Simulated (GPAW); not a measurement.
# Energy-loss spectra of InSb3 at finite momentum

What would EELS show for InSb3 at finite q?

Main program and level: GPAW 26.7.0; DFT, PBE, plane-wave PAW (GPAW data sets), scalar-relativistic, RPA, finite momentum transfer.

## Step 1: The starting structure

It takes space group Fm-3m (No. 225, cubic). The conventional cell has a = 7.589 Å, b = 7.589 Å, c = 7.589 Å, α = 90.00°, β = 90.00°, γ = 90.00°. Nearest to Sb lie 8 Sb at 3.29 Å. Sb has 4 In at 3.29 Å and 4 Sb at 3.29 Å nearest. In has 8 Sb at 3.29 Å nearest. Farther neighbours are not listed.

Coordinates:

```cif
data_structure
_symmetry_space_group_name_H-M 'P 1'
_symmetry_Int_Tables_number 1
_cell_length_a 5.3663
_cell_length_b 5.3663
_cell_length_c 5.3663
_cell_angle_alpha 60.000
_cell_angle_beta 60.000
_cell_angle_gamma 60.000
_cell_volume 109.27
loop_
_atom_site_label
_atom_site_type_symbol
_atom_site_fract_x
_atom_site_fract_y
_atom_site_fract_z
_atom_site_occupancy
Sb1 Sb 0.50000 0.50000 0.50000 1
Sb2 Sb 0.75000 0.75000 0.75000 1
Sb3 Sb 0.25000 0.25000 0.25000 1
In4 In 0.00000 0.00000 0.00000 1
```

## Step 2: Ground state

The self-consistent density comes first; it also tells whether there is a gap, which decides the occupations and the need for a Drude term.

This step: DFT, PBE, plane-wave PAW (GPAW data sets), scalar-relativistic, ground state (GPAW 26.7.0).

gs.py reads:

```python
from ase import Atoms
from ase.dft.bandgap import bandgap
from gpaw import GPAW, PW, FermiDirac

atoms = Atoms(['Sb', 'Sb', 'Sb', 'In'],
              cell=[[0.000000000000, 3.794555000000, 3.794555000000],
                    [3.794555000000, 0.000000000000, 3.794555000000],
                    [3.794555000000, 3.794555000000, 0.000000000000]],
              scaled_positions=[[0.500000000000, 0.500000000000, 0.500000000000],
                                [0.750000000000, 0.750000000000, 0.750000000000],
                                [0.250000000000, 0.250000000000, 0.250000000000],
                                [0.000000000000, 0.000000000000, 0.000000000000]],
              pbc=[True, True, True])
atoms.calc = GPAW(mode=PW(400), xc='PBE', kpts={'size': (5, 5, 5), 'gamma': True},
                  occupations=FermiDirac(0.05), maxiter=150, txt='gs.txt')
print('energy (eV)', atoms.get_potential_energy())
print('Fermi level (eV)', atoms.calc.get_fermi_level())
print('valence electrons', atoms.calc.get_number_of_electrons())
print('gap (eV)', bandgap(atoms.calc, output=None)[0])
print('direct gap (eV)', bandgap(atoms.calc, direct=True, output=None)[0])
atoms.calc.write('gs.gpw')
```

Command:

```
OMP_NUM_THREADS=1 python gs.py
```

Numbers of over 12 decimals in the logs are rounded to 6 here.

Log:

```text
__  _  _
 | _ |_)|_||  |
 |__||  | ||/\| - 26.7.0

Versions:
  Python: 3.12.14
  ASE:    3.29.0
  Numpy:  2.5.5
  Scipy:  1.18.1
  Libxc:  7.0.0

Input parameters:
  mode=PW(ecut=400.0),
  kpts=MonkhorstPack(size=(5, 5, 5), gamma=True),
  maxiter=150,
  occupations=Occupations(name='fermi-dirac', width=0.05, fixmagmom=False),
  xc=XC(name='PBE')

Diagonalizing LCAO Hamiltonian
Converting LCAO to pw mode

[...]
| band index |      eig [eV] | occ [0-2] |
|          0 |       -21.784 |     2.000 |
|        ... |               |           |
|         25 |         5.084 |     2.000 |
|         26 |         5.180 |     2.000 |
[...]
|         34 |        14.254 |     0.000 |
|         35 |        14.254 |     0.000 |

No gap
No difference between direct/indirect transitions

--- standard output ---
energy (eV) -14.871669
Fermi level (eV) 7.259333
valence electrons 58.0
gap (eV) 0.0
direct gap (eV) 0.0
[key lines of the parts left out:]
Converged in 9 steps
Free energy:     -14.881338
dipole moment: (-25.618721, -25.618721, -25.618721)  # |e|*Ang
```

Run time: 14 s. Hardware: 1 thread of Intel Xeon Platinum 8259CL at 2.50GHz (Skylake/Cascade Lake), shared host; peak memory 0.17 GiB.

Read-outs, printed or worked out from the files:

| Property | Result |
| --- | --- |
| energy | -14.87 eV |
| Fermi energy | 7.259 eV |
| electrons | 58 |

There are states at the Fermi level within the smearing, so the occupations stay smeared.

## Step 3: Bands for the response

The response needs many more empty bands than the density does.

This step: DFT, PBE, plane-wave PAW (GPAW data sets), scalar-relativistic, bands at fixed density (GPAW 26.7.0).

nscf.py reads:

```python
from ase.dft.bandgap import bandgap
from gpaw import GPAW, FermiDirac

calc = GPAW('gs.gpw').fixed_density(kpts={'size': (8, 8, 8), 'gamma': True}, nbands=86, convergence={'bands': 80},
                                    occupations=FermiDirac(0.05), txt='nscf.txt')
print('gap (eV)', bandgap(calc, output=None)[0])
print('direct gap (eV)', bandgap(calc, direct=True, output=None)[0])
print('top band over the Fermi level (eV)', min(calc.get_eigenvalues(kpt=k)[79] for k in range(len(calc.get_ibz_k_points()))) - calc.get_fermi_level())
calc.write('full.gpw', mode='all')
```

Command:

```
OMP_NUM_THREADS=1 python nscf.py
```

Log:

```text
Diagonalizing LCAO Hamiltonian
Converting LCAO to pw mode
convergence criteria:
- Maximum integral of absolute [eigenst]ate change: 4e-08 eV^2 / valence electron
maximum number of iterations: 150

SCF iterations
|iter     |      energy | eigst |  dens |
|iter:   1||             | +3.43 |       |
|iter:   2||             | +2.34 |       |
|iter:   3||             | +1.61 |       |
[...]
|iter:  24||             | -7.03 |       |
|iter:  25||             | -7.36 |       |
|iter:  26||             | -7.56c|       |
SCF steps: 26
  __  _  _
 | _ |_)|_||  |
 |__||  | ||/\| - 26.7.0

Versions:
  Python: 3.12.14
  ASE:    3.29.0
  Numpy:  2.5.5
  Scipy:  1.18.1
  Libxc:  7.0.0

Input parameters:
  mode=PW(ecut=400.0),
  convergence={'bands': 80},
  gpts=array([25, 25, 25]),
  kpts=MonkhorstPack(size=(8, 8, 8), gamma=True),
  maxiter=150,
  nbands=86,
  occupations=Occupations(name='fermi-dirac', width=0.05, fixmagmom=False),
  parallel={},
  xc=XC(name='PBE')

--- standard output ---
gap (eV) 0.0
direct gap (eV) 0.0
top band over the Fermi level (eV) 26.507519
```

Wall time 2.7 min (1 thread); peak memory 0.26 GiB.

## Step 4: Loss at finite momentum

At finite momentum transfer the loss function −Im 1/ε shows plasmons and single-particle transitions.

This step: DFT, PBE, plane-wave PAW (GPAW data sets), scalar-relativistic, RPA, finite momentum transfer (GPAW 26.7.0).

eels.py reads:

```python
import numpy as np
from gpaw.response.df import DielectricFunction

df = DielectricFunction('full.gpw', frequencies={'type': 'nonlinear', 'domega0': 0.03, 'omega2': 8},
                        ecut=30,
                        eta=0.15,
                        nbands=80,
                        txt='df.txt')
for i, q_c in enumerate([[0.0000000000, 0.1250000000, 0.0000000000], [0.0000000000, 0.2500000000, 0.0000000000], [0.0000000000, 0.3750000000, 0.0000000000], [0.0000000000, 0.5000000000, 0.0000000000]]):
    df.get_eels_spectrum(xc='RPA', q_c=np.array(q_c), filename=f'eels_{i}.csv')
```

Command:

```
OMP_NUM_THREADS=1 python eels.py
```

Log:

```text
Using integrator: PointIntegrator
NonLinearFrequencyDescriptor(from 0.000 to 58.991 eV, 486 points)
Nonperiodic BCs:  [False False False]
Using integrator: PointIntegrator
NonLinearFrequencyDescriptor(from 0.000 to 58.991 eV, 486 points)
Nonperiodic BCs:  [False False False]
Using integrator: PointIntegrator

Calculating chi0 body with:
    Ground state adapter containing:
    Number of spins: 1
    Number of kpoints: 512
    Number of irreducible kpoints: 29
    Number of completely occupied states: 26
    Number of partially occupied states: 33

    Linear response parametrization:
    q_c: [0.0, 0.125, 0.0]
    Number of frequency points: 486
    Planewave cutoff: 30.0
    Number of bands: 80
    Number of planewaves: 43
    Broadening (eta): 0.15

Integrating chi0 body.

Symmetries of q_c:
    Direct symmetries (Uq -> q): 6
    Indirect symmetries (TUq -> q): 0
In total 6 allowed symmetries.

120 groups of equivalent kpoints. 76.5625% reduction.

Integral kind: spectral function
```

Wall time 2.6 min (1 thread); peak memory 0.3 GiB.

Read-outs, printed or worked out from the files:

* centre of weight of the strongest loss peak in the window: 14.87 eV

The loss function −Im 1/ε(q,E) has structure finer than the step of the table below, so its rows give means over 2 eV, whole bins alone (the curve runs from 0 to 26.4 eV). Peaks (eV: height): q = 0.18 Å⁻¹ 15.1: 3.17; q = 0.36 Å⁻¹ 15.5: 3.29; q = 0.54 Å⁻¹ 15.6: 3.04, 16.5: 3.33; q = 0.72 Å⁻¹ 17.2: 2.91.

The momentum lies along (0.58, -0.58, 0.58); shown as far as the bands summed reach, 26 eV; sum at mesh points, not converged in k. Table of loss function −Im 1/ε(q,E) by energy loss; means over each step:

| energy loss (eV) | q = 0.18 Å⁻¹ | q = 0.36 Å⁻¹ | q = 0.54 Å⁻¹ | q = 0.72 Å⁻¹ |
| --- | --- | --- | --- | --- |
| 2 | 0.0180 | 0.0266 | 0.0383 | 0.0465 |
| 4 | 0.0431 | 0.0568 | 0.0738 | 0.0902 |
| 6 | 0.0853 | 0.0872 | 0.122 | 0.157 |
| 8 | 0.174 | 0.192 | 0.222 | 0.231 |
| 10 | 0.501 | 0.434 | 0.332 | 0.321 |
| 12 | 1.37 | 0.977 | 0.611 | 0.353 |
| 14 | 2.56 | 2.21 | 1.57 | 0.850 |
| 16 | 2.55 | 2.83 | 2.83 | 2.00 |
| 18 | 1.07 | 1.23 | 1.74 | 2.57 |
| 20 | 0.881 | 0.932 | 1.04 | 1.39 |
| 22 | 0.319 | 0.343 | 0.370 | 0.482 |
| 24 | 0.237 | 0.238 | 0.256 | 0.296 |

## Step 5: Results

* centre of weight of the strongest loss peak in the window (loss at finite momentum, q = 0.18 per Å): 14.9 eV

At q = 0.18 Å⁻¹ the loss function has distinct maxima near 14.6 eV, 15.1 eV and 19.2 eV. Loss at finite momentum: the centre of weight of the main loss peak, taken over the points above half height, moves from 14.9 eV at q = 0.18 Å⁻¹ to 17.5 eV at 0.72 Å⁻¹. Heights and fine structure depend on the k-mesh and the broadening typed. Spin-orbit coupling is left out although heavy atoms are present. The window ends at 26 eV, and stronger loss can lie above it. 

[Machine, clock and banner lines and Python warnings are left out of the logs.]

[Logs are printed without paths, hosts, clocks, repeated set-up lines and the standing remarks that a program may print on its own settings, such as how far it seeks lower states.]

[Hosts, paths, dates, database ids (printed as entryN), source tags and the programs' standing remarks are cut or masked in the printed files.]
